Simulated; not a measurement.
# Sb2S3 (Stibnite): the HSE06 gap against the k mesh of the hybrid

How far can the k mesh of the hybrid be lowered for the gap of Sb2S3 (Stibnite)?

Calculated with the unnamed code; DFT, HSE06, plane waves, PAW.

## 1. The starting structure

Symmetry: Pnma, No. 62, orthorhombic system. Conventional cell: a = 11.311 Å, b = 3.839 Å, c = 11.223 Å, α = 90.00°, β = 90.00°, γ = 90.00°. Sb has 6 S at 2.52 to 3.16 Å nearest. Nearest to Sb lie 5 S at 2.46 to 2.85 Å. S has 3 Sb at 2.52 to 2.68 Å nearest. Nearest to S lie 5 Sb at 2.46 to 3.11 Å. S has 3 Sb at 2.54 to 3.16 Å nearest. Farther neighbours and most contacts between anions are not listed.

The cell and positions come from the Crystallography Open Database and are kept as given unless a step says otherwise. Spin-orbit coupling is left out unless a step names it. The default PAW set here is soft_2. Its files were made with PBE.

## 2. k mesh of the hybrid: 1×2×1

input.yaml reads:

```yaml
crystal:
  lattice:
    - [11.311, 0.0, 0.0]
    - [0.0, 3.8389, 0.0]
    - [0.0, 0.0, 11.223]
  atoms:
    - { symbol: Sb, position: [0.47061, 0.25, 0.32595] }
    - { symbol: Sb, position: [0.02939, 0.75, 0.82595] }
    - { symbol: Sb, position: [0.97061, 0.25, 0.17405] }
    - { symbol: Sb, position: [0.52939, 0.75, 0.67405] }
    - { symbol: Sb, position: [0.35059, 0.75, 0.03602] }
    - { symbol: Sb, position: [0.14941, 0.25, 0.53602] }
    - { symbol: Sb, position: [0.85059, 0.75, 0.46398] }
    - { symbol: Sb, position: [0.64941, 0.25, 0.96398] }
    - { symbol: S, position: [0.29214, 0.25, 0.19181] }
    - { symbol: S, position: [0.20786, 0.75, 0.69181] }
    - { symbol: S, position: [0.79214, 0.25, 0.30819] }
    - { symbol: S, position: [0.70786, 0.75, 0.80819] }
    - { symbol: S, position: [0.5498, 0.75, 0.123] }
    - { symbol: S, position: [0.9502, 0.25, 0.623] }
    - { symbol: S, position: [0.0498, 0.75, 0.377] }
    - { symbol: S, position: [0.4502, 0.25, 0.877] }
    - { symbol: S, position: [0.3751, 0.75, 0.4389] }
    - { symbol: S, position: [0.1249, 0.25, 0.9389] }
    - { symbol: S, position: [0.8751, 0.75, 0.0611] }
    - { symbol: S, position: [0.6249, 0.25, 0.5611] }
kpoints:
  mp_grid: { grid: [1, 2, 1] }
  band_path:
    path:
      - [0.0, 0.0, 0.0]
      - [0.5, 0.0, 0.0]
      - [0.5, 0.5, 0.0]
      - [0.0, 0.5, 0.0]
      - [0.0, 0.0, 0.5]
      - [0.5, 0.0, 0.5]
      - [0.5, 0.5, 0.5]
      - [0.0, 0.5, 0.5]
      - [0.0, 0.0, 0.45]
    npoints: 1
hamiltonian:
  xc: hse06
scf:
  occupations: { method: fixed }
  n_extra_bands: 10
output:
  eigenvalues: true
  write_density: true
  write_potential: true
  elf: true
  volumetric_format: npy
```

Command:

```console
dft run input.yaml --threads 3 --pin off --max-ram 92160MiB --backend cuda --events-out ev --progress --plain --runs-dir out --devices 1 --max-vram 13GiB
```

Numbers of over 12 decimals in the logs are rounded to 6 here.

Output:

```text
scf.n_extra_bands = 10 over 96 filled bands (N_el = 192.0): the run solves 106 bands
exact exchange: scf.exx.singularity resolves to wigner_seitz, which cuts the screened interaction at the faces of the exchange supercell's Wigner-Seitz cell, so that each pair interacts once, at the shortest of its separations (the periodic images that this leaves out come, for a point-like exchange hole, to about 0.024 eV on a filled level). The cut falls within the interaction's reach, and what an exchange supercel [...]
GPUs: using 1 of 1 available (devices: 1).
Engine: dft, x86_64-unknown-linux-gnu
Pseudopotentials: kind: paw
Pseudopotential: Sb, paw, valence charge 15, recommended cutoff 420 eV (normal), Sb.paw
Pseudopotential: S, paw, valence charge 6, recommended cutoff 420 eV (normal), S.paw
Functional definition: HSE06
  parameter a = 0.25
  parameter omega = 0.11/bohr
  exchange = pbe_x - a*pbe_x_sr(omega) + a*exact_x_sr(omega)
  correlation = pbe_c
davidson cushion auto → on  (no smearing: the cushion is to keep the highest requested band from converging to the state above it; pin scf.eigensolver.cushion to override)
device memory: the entry about to start is reckoned to put 3.7 GiB on a device that reports 43.9 GiB free (of which the cap on the GPU budget leaves the run 13.0 GiB)
GPU FFT provider: cuFFT
GPU libraries: cuBLAS 13.8.2, cuFFT 12.4.0, cuSOLVER 12.3.4
Crystal: 20 atoms, lattice volume = 487.323 Å³
Basis set: ecut = 420 eV, 9525 PW (Γ)
Bands: 106, of which v1, the nominal top of the filled ones, is band 96 counted from 1 (95 counted from 0)
Symmetry: 8 space group operations
Space group: Pnma (ITA 62), of the structure as read, at distance tolerance 7.9e-5 Å
k-points: 2
Non-local potential: Sb, projectors of the file, l = 0: 2, l = 1: 2, l = 2: 2, l = 3: 2
Non-local potential: S, projectors of the file, l = 0: 2, l = 1: 2, l = 2: 2
PAW form: soft (Blöchl's): semilocal exchange-correlation on the pseudo side does not see the compensation charge
PAW frozen core: Sb, regenerated for the run's functional, and the local potential with it (the file was generated under x = pbe(κ = 0.804, μ = 0.219515), c = pbe(β = 0.066725))
PAW frozen core: S, regenerated for the run's functional, and the local potential with it (the file was generated under x = pbe(κ = 0.804, μ = 0.219515), c = pbe(β = 0.066725))
PAW one-centre angular grid: Sb, 590 points (default); XC on 64 Gauss nodes
PAW one-centre angular grid: S, 110 points (default); XC on 64 Gauss nodes
Initial density: superposition of atomic densities (neutral atoms: chi_scale 0, normalization atom), corrected by the library's trained network
Initial wavefunctions: pseudopotential atomic-orbital guess
GPU buffer pool allocated for 172800 grid points (all kernels)
GPU transforms: local potential and band sums: pruned to the plane-wave sphere, on 75×25×75
Functional: x = pbe(κ = 0.804, μ = 0.219515), c = pbe(β = 0.066725), warm-up for x = pbe(κ = 0.804, μ = 0.219515) + 0.25 (exact − pbe) at short range (hse, ω = 0.207870 Å⁻¹), c = pbe(β = 0.066725); HSE06 as pw.x's `hse` composes it (authors' and Libxc's form: `xc: wpbeh`)
SCF iter   1: F=—  HF=-62703.996237 eV  |F-HF|=—  |Δ(HF+E_count)|=         —  Δρ=3.77e-3  dr2=1.07e-1  ethr=1.77e-3  ⟨swp⟩=6.5  Hψ=942  notcnv=0
preconditioner: auto → none  [insulator: Δε(μ)=1.394 eV  Ē_g=7.739 eV  n_scr=110 (ndim 8)  ℏωp=17.8 eV  f_vac=0.022]
SCF iter   2: F=—  HF=-62703.996262 eV  |F-HF|=—  |Δ(HF+E_count)|=   2.51e-5  Δρ=2.53e-3  dr2=9.76e-2  ethr=5.56e-5  ⟨swp⟩=5.0  Hψ=611  notcnv=0
SCF iter   3: F=—  HF=-62703.982190 eV  |F-HF|=—  |Δ(HF+E_count)|=   1.41e-2  Δρ=1.27e-3  dr2=1.80e-2  ethr=5.08e-5  ⟨swp⟩=4.0  Hψ=521  notcnv=0
iter 4 solved again at ethr=8.68e-7 eV; its pass at ethr=9.37e-6 eV (dr2=1.67e-3 eV) is discarded
SCF iter   4: F=—  HF=-62703.980693 eV  |F-HF|=—  |Δ(HF+E_count)|=   1.50e-3  Δρ=5.62e-4  dr2=1.75e-3  ethr=8.68e-7  ⟨swp⟩=3.0  Hψ=972  notcnv=0
[...]
SCF iter   3: F=—  HF=-62743.432101 eV  |F-HF|=—  |Δ(HF+E_count)|=   6.50e-2  Δρ=1.50e-3  dr2=1.51e-2  ethr=7.84e-7  ⟨swp⟩=5.0  Hψ=810  notcnv=0
SCF iter   4: F=—  HF=-62743.428060 eV  |F-HF|=—  |Δ(HF+E_count)|=   4.04e-3  Δρ=3.55e-4  dr2=2.82e-3  ethr=7.84e-7  ⟨swp⟩=5.0  Hψ=754  notcnv=0
SCF iter   5: F=—  HF=-62743.427594 eV  |F-HF|=—  |Δ(HF+E_count)|=   4.66e-4  Δρ=1.77e-4  dr2=6.96e-4  ethr=7.84e-7  ⟨swp⟩=4.0  Hψ=554  notcnv=0
SCF iter   6: F=—  HF=-62743.431244 eV  |F-HF|=—  |Δ(HF+E_count)|=   3.65e-3  Δρ=2.65e-4  dr2=5.88e-4  ethr=9.34e-8  ⟨swp⟩=4.0  Hψ=692  notcnv=0
SCF iter   7: F=-62743.431072 eV  HF=-62743.431078 eV  |F-HF|=5.61e-6  |Δ(HF+E_count)|=   1.67e-4  Δρ=4.52e-5  dr2=3.23e-5  ethr=9.34e-8  ⟨swp⟩=4.0  Hψ=624  notcnv=0
SCF 2 stopped early in 7 iterations: F = -62743.431072 eV  dr2 = 3.23e-5
  greatest PAW one-centre occupation: 0.996 electrons in one spin orbital (limit 2), on the Sb atom at site 4 (counted from 0), in its partial waves of l = 2
hybrid outer 1: dexx = +8.288e-2 eV, tail = 5.91e-4 eV
GPU FFT provider: cuFFT
GPU libraries: cuBLAS 13.8.2, cuFFT 12.4.0, cuSOLVER 12.3.4
GPU buffer pool allocated for 172800 grid points (all kernels)
GPU transforms: local potential and band sums: pruned to the plane-wave sphere, on 75×25×75
Exchange kernel: α = 0.2500, screened, ω = 0.2079 Å⁻¹, Wigner–Seitz truncation, v(0) = 879.5391 eV·Å³, q-mesh 1×2×1, nearest image of the exchange supercell L = 7.68 Å, pair-density grid 50×18×50, without the augmentation charges, whose exchange is taken in its separable form by FFT convolution over the k-point mesh (sized by the pseudopotential files, 75×25×75 at the most), smooth part of the exact exchange by density-matrix convolution in up to 2.09 GiB of GPU memory as planned if the GPU has room (build and FFT work areas not counted)
Frozen-core exchange: fock
SCF iter   1: F=—  HF=-62743.426887 eV  |F-HF|=—  |Δ(HF+E_count)|=         —  Δρ=6.43e-5  dr2=3.36e-5  ethr=1.54e-6  ⟨swp⟩=3.0  Hψ=488  notcnv=0
preconditioner: auto → none  [insulator: Δε(μ)=1.951 eV  Ē_g=9.022 eV  n_scr=110 (ndim 8)  ℏωp=17.8 eV  f_vac=0.025]
SCF iter   2: F=—  HF=-62743.426901 eV  |F-HF|=—  |Δ(HF+E_count)|=   1.33e-5  Δρ=3.53e-5  dr2=7.69e-6  ethr=1.52e-8  ⟨swp⟩=4.0  Hψ=654  notcnv=0
iter 3 solved again at ethr=2.11e-10 eV; its pass at ethr=3.03e-9 eV (dr2=4.05e-7 eV) is discarded
SCF iter   3: F=—  HF=-62743.426899 eV  |F-HF|=—  |Δ(HF+E_count)|=   1.51e-6  Δρ=1.28e-5  dr2=5.45e-7  ethr=2.11e-10  ⟨swp⟩=3.0  Hψ=984  notcnv=0
SCF iter   4: F=—  HF=-62743.426901 eV  |F-HF|=—  |Δ(HF+E_count)|=   1.33e-6  Δρ=5.46e-6  dr2=2.35e-7  ethr=2.11e-10  ⟨swp⟩=5.0  Hψ=604  notcnv=0
SCF iter   5: F=-62743.426900 eV  HF=-62743.426900 eV  |F-HF|=3.39e-8  |Δ(HF+E_count)|=   4.14e-8  Δρ=1.94e-6  dr2=8.06e-8  ethr=1.19e-10  ⟨swp⟩=3.5  Hψ=554  notcnv=0
SCF 3 converged in 5 iterations: F = -62743.426900 eV  dr2 = 8.06e-8
[...]
hybrid outer 2: dexx = +2.268e-5 eV, tail = 3.35e-7 eV, Δε = 1.35e-3 eV (about 4.69e-5 eV left of the loop's levels)
device memory: the entry about to start is reckoned to put 2.1 GiB on a device that reports 34.7 GiB free (of which the cap on the GPU budget leaves the run 13.0 GiB)
NSCF: frozen V_eff on 9 k-points
hybrid SCF converged: 2 outer / 12 inner (+5 warm-up), last move |dexx| = 2.27e-5 eV, tail = 3.35e-7 eV
Stability not checked: this state was not tested for a lower state beside it, because the functional holds exact exchange (a hybrid, or Hartree-Fock), whose exchange loop this test does not read (fock_operator; see scf.lower_state_search)
Free energy (F): -62743.426899 eV
Frozen-core exchange: fock
Harris-Foulkes:  -62743.426899 eV  (|F-HF|=3.39e-8)
Internal energy: -62743.426899 eV  (E = F + TS)
E sigma→0 (E₀):  -62743.426899 eV
Fermi energy:    6.910701 eV
--- Per-component energies (eV) ---
  E_band       = -1874.448653
  E_kinetic    = 2923.642828
  E_local      = -15900.680721  (includes V_loc(G=0)·N_el)
  E_nonlocal   = 3231.094153
  E_hartree    = 7008.642020
  E_xc         = -1825.187315
  E_vxc        = -1463.502440  (∫ρ·V_xc dr)
  E_exx        = -458.805832  (= α·E_x^exact, valence–valence)
  E_paw        = -43827.278247  (= ΣΔE_a)
  E_vpaw       = -3764.667680  (= ΣTr[D̂ρ^β])
  E_aug_tail   = 0.000008  (compensation charges beyond the density's cutoff)
  E_ewald      = -13893.936097
  E_core_change = -0.917698  (= ΣΔE_core)
  E_smearing   = -0.000000  (= −TS)
  E_closure    = -0.000000  (closes the sum)
  Σ components = -62743.426899   (vs F -62743.426899, Δ=7.28e-12)
--- Band table (eV) ---
  k-point 0: bands = [... 92 lower, 6.5886, 6.5930, 6.6584, 6.9107, 8.8618, 9.0074, 9.0996, 9.3421, ... 6 higher]
  k-point 1: bands = [... 92 lower, 6.0499, 6.0499, 6.5743, 6.5743, 9.6795, 9.6795, 9.7679, 9.7679, ... 6 higher]
```

The job ended after 39 s (1 × NVIDIA H100 80GB HBM3 (shared by 6 runs) with 3 threads of AMD EPYC 7R13 (Zen 3), shared host; peak memory 1.5 GiB).

Reading the cycles: dr2 is the Hartree energy of the density residual (eV), the measure of convergence; HF is the Harris–Foulkes estimate of the energy, which meets the free energy F at convergence.

This step gave:

```
gap                     : 1.855 eV
valence top at          : Γ
conduction bottom at    : Z
least direct gap        : 1.951 eV
exact-exchange fraction : 0.25
```

The gap is indirect, with the least direct gap 0.10 eV higher.

## 3. k mesh of the hybrid: 2×4×2

input.yaml, as its differences from that of step 2:

```diff
@@ -27,3 +27,3 @@
 kpoints:
-  mp_grid: { grid: [1, 2, 1] }
+  mp_grid: { grid: [2, 4, 2] }
   band_path:
```

Output:

```text
[...]
GPUs: using 1 of 1 available (devices: 1).
[...]
GPU FFT provider: cuFFT
GPU libraries: cuBLAS 13.8.2, cuFFT 12.4.0, cuSOLVER 12.3.4
Crystal: 20 atoms, lattice volume = 487.323 Å³
Basis set: ecut = 420 eV, 9525 PW (Γ)
Bands: 106, of which v1, the nominal top of the filled ones, is band 96 counted from 1 (95 counted from 0)
[... 1 set-up line as in the run before ...]
[...]
k-points: 12 of 16
[...]
E sigma→0 (E₀):  -62745.111933 eV
Fermi energy:    6.923356 eV
[...]
--- Band table (eV; the first three rows and the last of 12) ---
  k-point 0: bands = [... 92 lower, 6.5816, 6.5838, 6.6550, 6.9234, 8.8227, 8.9628, 9.0442, 9.2821, ... 6 higher]
  k-point 1: bands = [... 92 lower, 6.5923, 6.5923, 6.7390, 6.7390, 8.7392, 8.7392, 9.5884, 9.5884, ... 6 higher]
  k-point 2: bands = [... 92 lower, 6.1439, 6.3169, 6.3360, 6.4821, 8.9960, 9.5857, 9.8290, 10.0536, ... 6 higher]
  k-point 11: bands = [... 92 lower, 5.9042, 5.9042, 5.9042, 5.9042, 9.5563, 9.5563, 9.5563, 9.5563, ... 6 higher]
[key lines of the parts left out:]
Free energy (F): -62745.111933 eV
```

Run time: 1.9 min. Hardware: 1 × NVIDIA H100 80GB HBM3 (shared by 6 runs) with 3 threads; peak memory 2.2 GiB.

This step gave:

- gap: 1.816 eV
- valence top at: Γ
- conduction bottom at: Z
- least direct gap: 1.899 eV

The gap is 1.816 eV, −0.039 eV from the run before at this level.

## 4. k mesh of the hybrid: 2×6×2

input.yaml, as its differences from that of step 3:

```diff
@@ -27,3 +27,3 @@
 kpoints:
-  mp_grid: { grid: [2, 4, 2] }
+  mp_grid: { grid: [2, 6, 2] }
   band_path:
```

Output:

```text
[...]
GPUs: using 1 of 1 available (devices: 1).
[...]
GPU FFT provider: cuFFT
GPU libraries: cuBLAS 13.8.2, cuFFT 12.4.0, cuSOLVER 12.3.4
Crystal: 20 atoms, lattice volume = 487.323 Å³
Basis set: ecut = 420 eV, 9525 PW (Γ)
Bands: 106, of which v1, the nominal top of the filled ones, is band 96 counted from 1 (95 counted from 0)
[... 1 set-up line as in the run before ...]
[...]
k-points: 16 of 24
[...]
E sigma→0 (E₀):  -62745.076580 eV
Fermi energy:    6.922566 eV
[...]
--- Band table (eV; the first three rows and the last of 16) ---
  k-point 0: bands = [... 92 lower, 6.5828, 6.5838, 6.6549, 6.9226, 8.8220, 8.9610, 9.0430, 9.2807, ... 6 higher]
  k-point 1: bands = [... 92 lower, 6.5929, 6.5929, 6.7382, 6.7382, 8.7377, 8.7377, 9.5894, 9.5894, ... 6 higher]
  k-point 2: bands = [... 92 lower, 6.3984, 6.4726, 6.4936, 6.6112, 9.2464, 9.2635, 9.6010, 9.8069, ... 6 higher]
  k-point 15: bands = [... 92 lower, 5.9067, 5.9067, 5.9067, 5.9067, 9.5560, 9.5560, 9.5560, 9.5560, ... 6 higher]
[key lines of the parts left out:]
Free energy (F): -62745.076580 eV
```

Elapsed: 2.6 min, on 1 × NVIDIA H100 80GB HBM3 (shared by 6 runs) with 3 threads; peak memory 2.5 GiB; 5.5 min of CPU time.

Numbers from this step:

| Item | Value |
| --- | --- |
| gap | 1.815 eV |
| valence top at | Γ |
| conduction bottom at | Z |
| least direct gap | 1.899 eV |

The gap is 1.815 eV, −0.001 eV from the run before at this level.

## 5. The series

Differences are against the last row; a negative gap means that bands overlap, and a run with a band path holds that path's time. Times are wall times on 1 × NVIDIA H100 80GB HBM3 (shared by 6 runs) with 3 threads of AMD EPYC 7R13 (Zen 3), shared host, good to a factor of about two.

```csv
k mesh of the hybrid,gap (eV),direct gap (eV),gap error (eV),energy error (meV/atom),irreducible k,time
1×2×1,1.855,1.951,+0.039,+82.5,2,39 s
2×4×2,1.816,1.899,+0.001,−1.8,12,1.9 min
2×6×2,1.815,1.899,+0.000,+0.0,16,2.6 min
```

## 6. Summary of results

```
1×2×1 : 1.855 eV
2×4×2 : 1.816 eV
2×6×2 : 1.815 eV
```

What this shows: The gap holds to 0.02 eV from 2×4×2 on. At 1×2×1 the gap is off by +0.039 eV and the energy by +82 meV/atom. The gap is read over the mesh and added points near the edges, so meshes differ mainly through the density and, for a hybrid, the exchange operator.

[Paths, hosts, dates, memory and timing lines, banners, echoed tables and standing remarks are left out of the program output.]

[Logs are printed without paths, hosts, clocks, repeated set-up lines and the standing remarks that a program may print on its own settings, such as how far it seeks lower states.]

[Runs of the session that timed out or met a known fault of the program may be left out.]

[Cells called generated may have been cut or substituted from an entry of the Crystallography Open Database or the Materials Project.]

[Hosts, paths, dates, database ids (printed as entryN), source tags and the programs' standing remarks are cut or masked in the printed files.]
